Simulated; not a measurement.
**The hydrogen interstitial H_i (antibonding, by N) in AlGaN2 (P3m1) at charge 0**

Wanted: the geometry of H_i (antibonding, by N) at charge 0 in AlGaN2 (P3m1), and the states that it brings. We take a cell of 72 host atoms with 1 H put in.

Calculated with an electronic-structure code; plane-wave PAW DFT, PBEsol; relaxation and single points of a defect supercell.

## Step 1: Set-up

The cell holds 73 atoms: 18 Al, 18 Ga, 36 N and 1 H. Its edges and angles: a = 9.440 Å, b = 9.440 Å, c = 10.193 Å, α = 90.0°, β = 90.0°, γ = 120.0°. It derives from AlGaN2 (space group P3m1). Nearest the centre at fractional (0.495, 0.505, 0.586): H73 at 0.00 Å, N39 at 1.03 Å, Al33 at 1.81 Å, Al65 at 1.81 Å, Ga38 at 1.92 Å, N47 at 2.37 Å, N15 at 2.37 Å, Al41 at 2.79 Å.

Coordinates:

```xyz
73
Lattice="9.4401 0.0000 0.0000 -4.7200 8.1753 0.0000 0.0000 0.0000 10.1926" Properties=species:S:1:pos:R:3 pbc="T T T"
Al    0.0000    0.0000    5.0939
Ga    1.5733    0.9084    2.5339
N     1.5733    0.9084    0.5736
N     0.0000    0.0000    3.1959
Al    0.0000    0.0000   10.1902
Ga    1.5733    0.9084    7.6302
N     1.5733    0.9084    5.6700
N     0.0000    0.0000    8.2923
Al   -1.5733    2.7251    5.0939
Ga    0.0000    3.6335    2.5339
N     0.0000    3.6335    0.5736
N    -1.5733    2.7251    3.1959
Al   -1.5733    2.7251   10.1902
Ga    0.0000    3.6335    7.6302
N     0.0000    3.6335    5.6700
N    -1.5733    2.7251    8.2923
Al   -3.1467    5.4502    5.0939
Ga   -1.5733    6.3586    2.5339
N    -1.5733    6.3586    0.5736
N    -3.1467    5.4502    3.1959
Al   -3.1467    5.4502   10.1902
Ga   -1.5733    6.3586    7.6302
N    -1.5733    6.3586    5.6700
N    -3.1467    5.4502    8.2923
Al    3.1467    0.0000    5.0939
Ga    4.7200    0.9084    2.5339
N     4.7200    0.9084    0.5736
N     3.1467    0.0000    3.1959
Al    3.1467    0.0000   10.1902
Ga    4.7200    0.9084    7.6302
N     4.7200    0.9084    5.6700
N     3.1467    0.0000    8.2923
Al    1.5733    2.7251    5.0939
Ga    3.1467    3.6335    2.5339
N     3.1467    3.6335    0.5736
N     1.5733    2.7251    3.1959
Al    1.5733    2.7251   10.1902
Ga    3.1467    3.6335    7.6302
N     3.1467    3.6335    5.6700
N     1.5733    2.7251    8.2923
Al    0.0000    5.4502    5.0939
Ga    1.5733    6.3586    2.5339
N     1.5733    6.3586    0.5736
N     0.0000    5.4502    3.1959
Al    0.0000    5.4502   10.1902
Ga    1.5733    6.3586    7.6302
N     1.5733    6.3586    5.6700
N     0.0000    5.4502    8.2923
Al    6.2934    0.0000    5.0939
Ga    7.8667    0.9084    2.5339
N     7.8667    0.9084    0.5736
N     6.2934    0.0000    3.1959
Al    6.2934    0.0000   10.1902
Ga    7.8667    0.9084    7.6302
N     7.8667    0.9084    5.6700
N     6.2934    0.0000    8.2923
Al    4.7200    2.7251    5.0939
Ga    6.2934    3.6335    2.5339
N     6.2934    3.6335    0.5736
N     4.7200    2.7251    3.1959
Al    4.7200    2.7251   10.1902
Ga    6.2934    3.6335    7.6302
N     6.2934    3.6335    5.6700
N     4.7200    2.7251    8.2923
Al    3.1467    5.4502    5.0939
Ga    4.7200    6.3586    2.5339
N     4.7200    6.3586    0.5736
N     3.1467    5.4502    3.1959
Al    3.1467    5.4502   10.1902
Ga    4.7200    6.3586    7.6302
N     4.7200    6.3586    5.6700
N     3.1467    5.4502    8.2923
H     2.2957    4.1248    5.9763
```

The host's dielectric constants go in as inputs: (5.11, 5.11, 5.28) for the electrons alone, (9.11, 9.11, 10.27) with the ions, from a response run on this crystal (DFPT, PBEsol) at that run's own cell.

The cell's shortest repeat is 9.4 Å.

The total moment is held at 1 μB.

## Step 2: Relaxing the atoms, PBEsol

Random displacements of about 0.05 Å break the site symmetry at the start, so that the relaxation can reach a distorted minimum if there is one. Forces are taken at one point at (¼, ¼, ¼). The electron count is odd, so at least one spin is unpaired; this run locks the moment at 1 μB.

q0_M1.relax/input.yaml reads:

```yaml
crystal:
  lattice:
    - [3.14668549, 0.0, 0.0]
    - [-1.57334275, 2.72510957, 0.0]
    - [0.0, 0.0, 5.09631801]
  atoms:
    - { symbol: Al, position: [0.0, 0.0, 0.99952902] }
    - { symbol: Ga, position: [0.66666667, 0.33333333, 0.4972043] }
    - { symbol: "N", position: [0.66666667, 0.33333333, 0.11255905] }
    - { symbol: "N", position: [0.0, 0.0, 0.62710764] }
  supercell: [3, 3, 2]
  defects:
    - { interstitial: { symbol: H, position: [0.49546, 0.50454, 0.586336] } }
basis:
  ecutwfc: 420
  xc_grid: 2
hamiltonian:
  xc: pbesol
kpoints:
  mp_grid: { grid: [1, 1, 1], shift: [0.25, 0.25, 0.25] }
magnetization:
  spin_polarized: true
  initial_magnetization: 1
  spin_locking: { lock_magnetization: hard }
scf:
  occupations: { method: fixed }
  max_iter: 100
output:
  forces: true
  charged_corrections: { epsilon: [5.11, 5.11, 5.28], static_epsilon: [9.11, 9.11, 10.27] }
relax:
  f_tol: 0.02
  max_steps: 80
  random_displacement: { amplitude: 0.05, seed: 9630 }
checkpoint:
  write: "../q0_M1.relax.run"
  compress: false
  write_wavefunctions: true
  write_every: 100000
```

The run is started by

```sh
dft run input.yaml --threads 4 --pin off --max-ram 7536MiB --backend cpu --events-out ev --progress --plain --runs-dir out
```

Numbers of over 12 decimals in the logs are rounded to 6 here.

The program printed:

```text
[... repeated set-up lines and file paths are left out, and long positions are rounded to six places ...]
Engine: dft, aarch64-unknown-linux-gnu
Pseudopotentials: kind: paw
Pseudopotential: Al, paw, valence charge 3, recommended cutoff 420 eV (normal), Al.paw
Pseudopotential: Ga, paw, valence charge 13, recommended cutoff 420 eV (normal), Ga.paw
Pseudopotential: N, paw, valence charge 5, recommended cutoff 420 eV (normal), N.paw
Pseudopotential: H, paw, valence charge 1, recommended cutoff 420 eV (normal), H.paw
Functional definition: PBEsol
  exchange = pbesol_x
  correlation = pbesol_c
Crystal: 73 atoms, lattice volume = 786.622 Å³
Basis set: ecut = 420 eV, 15335 PW (Γ), exchange–correlation on 128×128×144 points (8 copies of the dense FFT grid, shifted against one another)
Bands: 308, of which v1, the nominal top of the filled ones, is band 235 counted from 1 (234 counted from 0)
Symmetry: 1 space group operations
k-points: 1
Non-local potential: Al, projectors of the file, l = 0: 2, l = 1: 2, l = 2: 1
Non-local potential: Ga, projectors of the file, l = 0: 2, l = 1: 2, l = 2: 3, l = 3: 1
Non-local potential: N, projectors of the file, l = 0: 2, l = 1: 2, l = 2: 1
Non-local potential: H, projectors of the file, l = 0: 2, l = 1: 1
PAW form: soft (Blöchl's): semilocal exchange-correlation on the pseudo side does not see the compensation charge
PAW frozen core: Al, regenerated for the run's functional, and the local potential with it (the file was generated under x = pbe(κ = 0.804, μ = 0.219515), c = pbe(β = 0.066725))
PAW frozen core: Ga, regenerated for the run's functional, and the local potential with it (the file was generated under x = pbe(κ = 0.804, μ = 0.219515), c = pbe(β = 0.066725))
PAW frozen core: N, regenerated for the run's functional, and the local potential with it (the file was generated under x = pbe(κ = 0.804, μ = 0.219515), c = pbe(β = 0.066725))
PAW one-centre angular grid: Al, 110 points (default); XC on 64 Gauss nodes
PAW one-centre angular grid: Ga, 590 points (default); XC on 64 Gauss nodes
PAW one-centre angular grid: N, 110 points (default); XC on 64 Gauss nodes
PAW one-centre angular grid: H, 110 points (default); XC on 64 Gauss nodes
Initial density: superposition of atomic densities (chi_scale 0.1, normalization cell, long waves kept (reshape's long-wave potential 0.14 eV rms))
Starting moments: Σ|m| = 1 μB on 73 of 73 sites
Initial wavefunctions: pseudopotential atomic-orbital guess
Functional: x = pbesol(κ = 0.804, μ = 0.123457), c = pbesol(β = 0.046)
SCF iter   1: F=—  HF=-90561.803491 eV  |F-HF|=—  |Δ(HF+E_count)|=         —  Δρ=5.75e-2 (↑5.66e-2 ↓5.75e-2)  dr2=1.08e2  dr2_m=1.47e-2  M=1.000 μB ∫|m|=1.023 μB  β_m=0.30  ethr=3.10e-3  ⟨swp⟩=5.0  Hψ=1762  notcnv=0  defer=142
preconditioner: auto → Resta (q_TF=auto, 2.503 Å⁻¹)  ε∞=4.0  [insulator: Δε(μ)=0.645 eV  Ē_g=16.502 eV  n_scr=212 (ndim 8)  ℏωp=28.7 eV  f_vac=0.000  ε∞_Penn≈4.0]
spin=Collinear: Resta preconditioning applied to the charge; magnetization (m = ρ↑ − ρ↓) channel mixes plain (no charge-response kernel on spin).
SCF iter   2: F=—  HF=-90538.276632 eV  |F-HF|=—  |Δ(HF+E_count)|=    2.35e1  Δρ=3.18e-2 (↑3.09e-2 ↓3.18e-2)  dr2=3.05e1  dr2_m=9.74e-3  M=1.000 μB ∫|m|=1.023 μB  β_m=0.45  ethr=3.10e-3  ⟨swp⟩=2.0  Hψ=1110  notcnv=0  defer=138
SCF iter   3: F=—  HF=-90529.508570 eV  |F-HF|=—  |Δ(HF+E_count)|=    8.77e0  Δρ=1.18e-2 (↑1.15e-2 ↓1.18e-2)  dr2=2.69e0  dr2_m=5.88e-3  M=1.000 μB ∫|m|=1.044 μB  β_m=0.69  ethr=3.10e-3  ⟨swp⟩=2.5  Hψ=1035  notcnv=0  defer=142
SCF iter   4: F=—  HF=-90528.822828 eV  |F-HF|=—  |Δ(HF+E_count)|=   6.86e-1  Δρ=1.49e-3 (↑1.49e-3 ↓1.40e-3)  dr2=6.06e-2  dr2_m=2.38e-4  M=1.000 μB ∫|m|=1.060 μB  β_m=0.78  ethr=5.73e-4  ⟨swp⟩=2.5  Hψ=906  notcnv=0  defer=143
SCF iter   5: F=—  HF=-90528.835871 eV  |F-HF|=—  |Δ(HF+E_count)|=   1.30e-2  Δρ=1.02e-3 (↑1.02e-3 ↓9.56e-4)  dr2=2.06e-2  dr2_m=2.23e-4  M=1.000 μB ∫|m|=1.060 μB  β_m=0.73  ethr=1.29e-5  ⟨swp⟩=4.0  Hψ=959  notcnv=0  defer=143
SCF iter   6: F=—  HF=-90528.832241 eV  |F-HF|=—  |Δ(HF+E_count)|=   3.63e-3  Δρ=1.87e-4 (↑1.87e-4 ↓1.77e-4)  dr2=8.84e-4  dr2_m=1.32e-5  M=1.000 μB ∫|m|=1.059 μB  β_m=0.72  ethr=4.39e-6  ⟨swp⟩=2.5  Hψ=954  notcnv=0  defer=143
SCF iter   7: F=—  HF=-90528.832879 eV  |F-HF|=—  |Δ(HF+E_count)|=   6.37e-4  Δρ=7.00e-5 (↑6.85e-5 ↓7.00e-5)  dr2=1.39e-4  dr2_m=1.31e-6  M=1.000 μB ∫|m|=1.059 μB  β_m=0.75  ethr=1.88e-7  ⟨swp⟩=2.0  Hψ=1093  notcnv=0  defer=143
SCF iter   8: F=—  HF=-90528.832920 eV  |F-HF|=—  |Δ(HF+E_count)|=   4.17e-5  Δρ=4.39e-5 (↑4.39e-5 ↓4.21e-5)  dr2=5.64e-5  dr2_m=3.33e-7  M=1.000 μB ∫|m|=1.058 μB  β_m=0.75  ethr=2.96e-8  ⟨swp⟩=2.0  Hψ=948  notcnv=0  defer=143
SCF iter   9: F=-90528.832923 eV  HF=-90528.832924 eV  |F-HF|=1.35e-6  |Δ(HF+E_count)|=   4.07e-6  Δρ=1.12e-5 (↑1.12e-5 ↓1.08e-5)  dr2=3.94e-6  dr2_m=3.72e-8  M=1.000 μB ∫|m|=1.058 μB  ethr=2.13e-9  ⟨swp⟩=2.5  Hψ=1790  notcnv=0
SCF 1 converged in 9 iterations: F = -90528.832923 eV  dr2 = 3.94e-6
  greatest PAW one-centre occupation: 0.996 electrons in one spin orbital (limit 2), on the Ga atom at site 37 (counted from 0), in its partial waves of l = 2
relax step   1: F+E_penalty+E_count = -90528.83292299 eV  Δ(F+E_penalty+E_count) = +0.000e0 eV  max|allowed force component| = 2.939e0 eV/Å  Δτ_max = 0.0000 Å  (9 SCF iters, dr2 threshold 1.00e-5 eV, accepted)
[... the SCF cycles and remarks between the steps are left out from here to the last step ...]
relax step   2: F+E_penalty+E_count = -90530.52476978 eV  Δ(F+E_penalty+E_count) = -1.692e0 eV  max|allowed force component| = 1.329e0 eV/Å  Δτ_max = 0.0978 Å  (6 SCF iters, dr2 threshold 1.00e-4 eV, accepted)
relax step   3: F+E_penalty+E_count = -90531.17626678 eV  Δ(F+E_penalty+E_count) = -6.515e-1 eV  max|allowed force component| = 2.093e-1 eV/Å  Δτ_max = 0.1256 Å  (6 SCF iters, dr2 threshold 1.00e-4 eV, accepted)
relax step   4: F+E_penalty+E_count = -90531.20395140 eV  Δ(F+E_penalty+E_count) = -2.768e-2 eV  max|allowed force component| = 2.319e-1 eV/Å  Δτ_max = 0.0911 Å  (8 SCF iters, dr2 threshold 2.74e-6 eV, accepted)
relax step   5: F+E_penalty+E_count = -90531.22281026 eV  Δ(F+E_penalty+E_count) = -1.886e-2 eV  max|allowed force component| = 2.975e-1 eV/Å  Δτ_max = 0.0732 Å  (7 SCF iters, dr2 threshold 3.36e-6 eV, accepted)
relax step   6: F+E_penalty+E_count = -90531.27459997 eV  Δ(F+E_penalty+E_count) = -5.179e-2 eV  max|allowed force component| = 8.115e-1 eV/Å  Δτ_max = 0.1951 Å  (6 SCF iters, dr2 threshold 8.85e-5 eV, accepted)
relax step   7: F+E_penalty+E_count = -90531.28390490 eV  Δ(F+E_penalty+E_count) = -9.305e-3 eV  max|allowed force component| = 1.414e0 eV/Å  Δτ_max = 0.1941 Å  (6 SCF iters, dr2 threshold 1.00e-4 eV, accepted)
relax step   8: F+E_penalty+E_count = -90531.44332339 eV  Δ(F+E_penalty+E_count) = -1.594e-1 eV  max|allowed force component| = 1.292e0 eV/Å  Δτ_max = 0.0850 Å  (5 SCF iters, dr2 threshold 1.00e-4 eV, accepted)
relax step   9: F+E_penalty+E_count = -90531.83085602 eV  Δ(F+E_penalty+E_count) = -3.875e-1 eV  max|allowed force component| = 9.334e-1 eV/Å  Δτ_max = 0.1904 Å  (6 SCF iters, dr2 threshold 1.00e-4 eV, accepted)
relax step  10: F+E_penalty+E_count = -90531.99361917 eV  Δ(F+E_penalty+E_count) = -1.628e-1 eV  max|allowed force component| = 7.620e-1 eV/Å  Δτ_max = 0.1949 Å  (5 SCF iters, dr2 threshold 1.00e-4 eV, accepted)
relax step  11: F+E_penalty+E_count = -90532.16207514 eV  Δ(F+E_penalty+E_count) = -1.685e-1 eV  max|allowed force component| = 4.959e-1 eV/Å  Δτ_max = 0.2000 Å  (6 SCF iters, dr2 threshold 1.00e-4 eV, accepted)
relax step  12: F+E_penalty+E_count = -90532.21981094 eV  Δ(F+E_penalty+E_count) = -5.774e-2 eV  max|allowed force component| = 6.146e-2 eV/Å  Δτ_max = 0.1573 Å  (5 SCF iters, dr2 threshold 1.00e-4 eV, accepted)
relax step  13: F+E_penalty+E_count = -90532.21982443 eV  Δ(F+E_penalty+E_count) = -1.350e-5 eV  max|allowed force component| = 6.215e-2 eV/Å  Δτ_max = 0.0000 Å  (5 SCF iters, accepted)
relax step  14: F+E_penalty+E_count = -90532.22057640 eV  Δ(F+E_penalty+E_count) = -7.520e-4 eV  max|allowed force component| = 3.540e-2 eV/Å  Δτ_max = 0.0118 Å  (6 SCF iters, accepted)
relax step  15: F+E_penalty+E_count = -90532.22083832 eV  Δ(F+E_penalty+E_count) = -2.619e-4 eV  max|allowed force component| = 5.036e-3 eV/Å  Δτ_max = 0.0029 Å  (4 SCF iters, dr2 threshold 4.07e-7 eV, accepted)
iter 1 solved again at ethr=7.74e-11 eV; its pass at ethr=3.10e-3 eV (dr2=3.63e-7 eV) is discarded
SCF iter   1: F=—  HF=-90532.220838 eV  |F-HF|=—  |Δ(HF+E_count)|=         —  Δρ=3.89e-6 (↑3.87e-6 ↓3.89e-6)  dr2=3.63e-7  dr2_m=1.55e-9  M=1.000 μB ∫|m|=1.076 μB  β_m=0.30  ethr=7.74e-11  ⟨swp⟩=1.0  Hψ=1392  notcnv=0  defer=138
SCF iter   2: F=—  HF=-90532.220838 eV  |F-HF|=—  |Δ(HF+E_count)|=   2.90e-8  Δρ=2.71e-6 (↑2.68e-6 ↓2.71e-6)  dr2=1.66e-7  dr2_m=8.60e-10  M=1.000 μB ∫|m|=1.076 μB  β_m=0.57  ethr=7.74e-11  ⟨swp⟩=2.0  Hψ=480  notcnv=0  defer=138
SCF iter   3: F=-90532.220838 eV  HF=-90532.220838 eV  |F-HF|=4.63e-9  |Δ(HF+E_count)|=   6.84e-9  Δρ=7.78e-7 (↑7.78e-7 ↓7.76e-7)  dr2=1.74e-8  dr2_m=8.72e-11  M=1.000 μB ∫|m|=1.076 μB  ethr=2.13e-11  ⟨swp⟩=3.0  Hψ=1485  notcnv=0
SCF 16 converged in 3 iterations: F = -90532.220838 eV  dr2 = 1.74e-8
relax step  16: F+E_penalty+E_count = -90532.22083842 eV  Δ(F+E_penalty+E_count) = -1.028e-7 eV  max|allowed force component| = 5.139e-3 eV/Å  Δτ_max = 0.0000 Å  (3 SCF iters, accepted)
NSCF: frozen V_eff on 1 k-points
the band table was solved once a step of the walk had ended and its energy, with any forces and stress, was formed, with the checks that follow a solve (2702 applications of the Hamiltonian). They found nothing against the state; [...]
SCF converged after 3 iterations
Magnetization: 1.0000 μB (235.0000 up, 234.0000 down)
Absolute magnetization: 1.0790 μB (∫|ρ↑−ρ↓|, with the PAW one-centre terms)
Spin contamination: 0.0021 ħ² per cell (⟨S²⟩ above its minimum at these occupations)
Per-site moments (μB) at R_I (Å): [(-4.598563726244312e-5, 0.782349), (0.000151948, 0.797195), (0.00334457, 0.784996), [... 70 left out ...]
Free energy (F): -90532.220838 eV
Harris-Foulkes:  -90532.220838 eV  (|F-HF|=4.63e-9)
Internal energy: -90532.220838 eV  (E = F + TS)
E sigma→0 (E₀):  -90532.220838 eV
Fermi energy:    9.193577 (↑ 9.193577, ↓ 8.174287) eV
--- Per-component energies (eV) ---
  E_band       = -8.702583
  E_kinetic    = 7308.070069
  E_local      = -46049.917204  (includes V_loc(G=0)·N_el)
  E_nonlocal   = 9563.922251
  E_hartree    = 20906.332201
  E_xc         = -4121.043144
  E_vxc        = -4357.369770  (∫ρ·V_xc dr)
  E_paw        = -47765.904644  (= ΣΔE_a)
  E_vpaw       = -8286.075925  (= ΣTr[D̂ρ^β])
  E_aug_tail   = 0.001485  (compensation charges beyond the density's cutoff)
  E_ewald      = -30390.571514
  E_core_change = 16.889661  (= ΣΔE_core)
  E_smearing   = -0.000000  (= −TS)
  E_closure    = 0.000000  (closes the sum)
  Σ components = -90532.220838   (vs F -90532.220838, Δ=0.00e0)
--- Forces (eV/Å), atoms counted from 1 ---
  atom   1  Al    -0.00039091     0.00015781     0.00052769
  atom   2  Ga     0.00002133    -0.00017904    -0.00036373
  [... 12 atoms left out ...]
  atom  15  N     -0.00034826     0.00157645     0.00081287
  [... 17 atoms left out ...]
  atom  33  Al    -0.00105579    -0.00043762     0.00097461
  [... 4 atoms left out ...]
  atom  38  Ga    -0.00164428     0.00037434     0.00165980
  atom  39  N      0.00326087    -0.00197767    -0.00428180
  atom  40  N      0.00001457     0.00007775    -0.00139846
  atom  41  Al     0.00429993    -0.00258960     0.00046012
  [... 5 atoms left out ...]
  atom  47  N     -0.00167506    -0.00040369     0.00001665
  [... 17 atoms left out ...]
  atom  65  Al     0.00029689     0.00132784     0.00130182
  [... 6 atoms left out ...]
  atom  72  N      0.00020856     0.00023508    -0.00142462
  atom  73  H     -0.00104205     0.00054993    -0.00101005
  max |Σ_I F_I| component: 9.19e-5 eV/Å
--- Band table (eV) ---
  k-point 0 ↑: bands = ["-6.9818", "-6.7372", "-6.7211", "-6.6892", [... 300 left out ...] "17.7287", "17.7597", "17.7690", "17.8165"]
  k-point 0 ↓: bands = ["-6.9640", "-6.7151", "-6.7117", "-6.6761", [... 300 left out ...] "17.7426", "17.7721", "17.7794", "17.8277"]
--- Relaxed structure (16 steps of the walk, 16 accepted, 0 SCFs on fresh bases) ---
  F+E_penalty+E_count = -90532.22083842 eV   max|allowed force component| = 5.139e-3 eV/Å
  atoms:
    - { symbol: Al, position: [0.001065, -0.000344, 0.499143] }
    - { symbol: Ga, position: [0.222867, 0.110466, 0.248132] }
    [... 12 atoms left out ...]
    - { symbol: N, position: [0.221035, 0.442564, 0.553419] }
    [... 17 atoms left out ...]
    - { symbol: Al, position: [0.334183, 0.332307, 0.498255] }
    [... 4 atoms left out ...]
    - { symbol: Ga, position: [0.555630, 0.445076, 0.748517] }
    - { symbol: N, position: [0.558064, 0.442727, 0.553608] }
    - { symbol: N, position: [0.332608, 0.329933, 0.815340] }
    - { symbol: Al, position: [0.334109, 0.666569, 0.498203] }
    [... 5 atoms left out ...]
    - { symbol: N, position: [0.558105, 0.779646, 0.553438] }
    [... 17 atoms left out ...]
    - { symbol: Al, position: [0.668415, 0.666540, 0.498241] }
    [... 6 atoms left out ...]
    - { symbol: N, position: [0.670757, 0.668117, 0.815342] }
    - { symbol: H, position: [0.445254, 0.555452, 0.665011] }
```

Run time: 5 min. Hardware: 4 threads of Arm Neoverse V2, shared host; peak memory 2.9 GiB.

Step by step:

```
step  energy less that of the first step (eV)  largest force component (eV/Å)
   1                                   0.0000                          2.9385
   2                                  -1.6918                          1.3288
   3                                  -2.3433                          0.2093
   4                                  -2.3710                          0.2319
   5                                  -2.3899                          0.2975
   6                                  -2.4417                          0.8115
   7                                  -2.4510                          1.4140
   8                                  -2.6104                          1.2924
   9                                  -2.9979                          0.9334
  10                                  -3.1607                          0.7620
  11                                  -3.3292                          0.4959
  12                                  -3.3869                          0.0615
  13                                  -3.3869                          0.0622
  14                                  -3.3877                          0.0354
  15                                  -3.3879                          0.0050
  16                                  -3.3879                          0.0051
```

The atoms that moved most (Å, from the sites as typed, ahead of the random displacement, the mean shift of all atoms taken out):

```
atom      dx      dy      dz  length
 H73  -0.716   0.413   0.798   1.149
 N39   0.030  -0.017  -0.031   0.047
 N15  -0.004  -0.018  -0.033   0.038
 N47   0.014   0.012  -0.033   0.038
 N40   0.008  -0.031   0.014   0.035
 N72   0.030   0.009   0.014   0.035
Al57   0.023  -0.013  -0.020   0.033
Al65   0.016  -0.004  -0.020   0.025
```

The largest force component ends at 0.0051 eV/Å, within the tolerance of 0.02 eV/Å. The energy fell by 3.39 eV, counted from the randomly displaced start.

Neighbours of H73 at the end:

```
atom  distance (Å)
Ga46         1.994
Ga14         1.994
Ga38         1.995
 N47         2.157
 N15         2.157
 N39         2.165
 N48         2.394
 N72         2.397
 N40         2.397
```

(Continued in part 2 of 2.)

[Logs are printed without paths, hosts, clocks, repeated set-up lines and the standing remarks that a program may print on its own settings, such as how far it seeks lower states.]

[Hosts, paths, dates, database ids (printed as entryN), source tags and the programs' standing remarks are cut or masked in the printed files.]

[A defect's name tells the site on which it was built; relaxed atoms can leave that site.]

[For some hosts the program warned that the k-mesh of the response run may be too coarse for force constants and the static dielectric constant; such warnings are not shown here.]
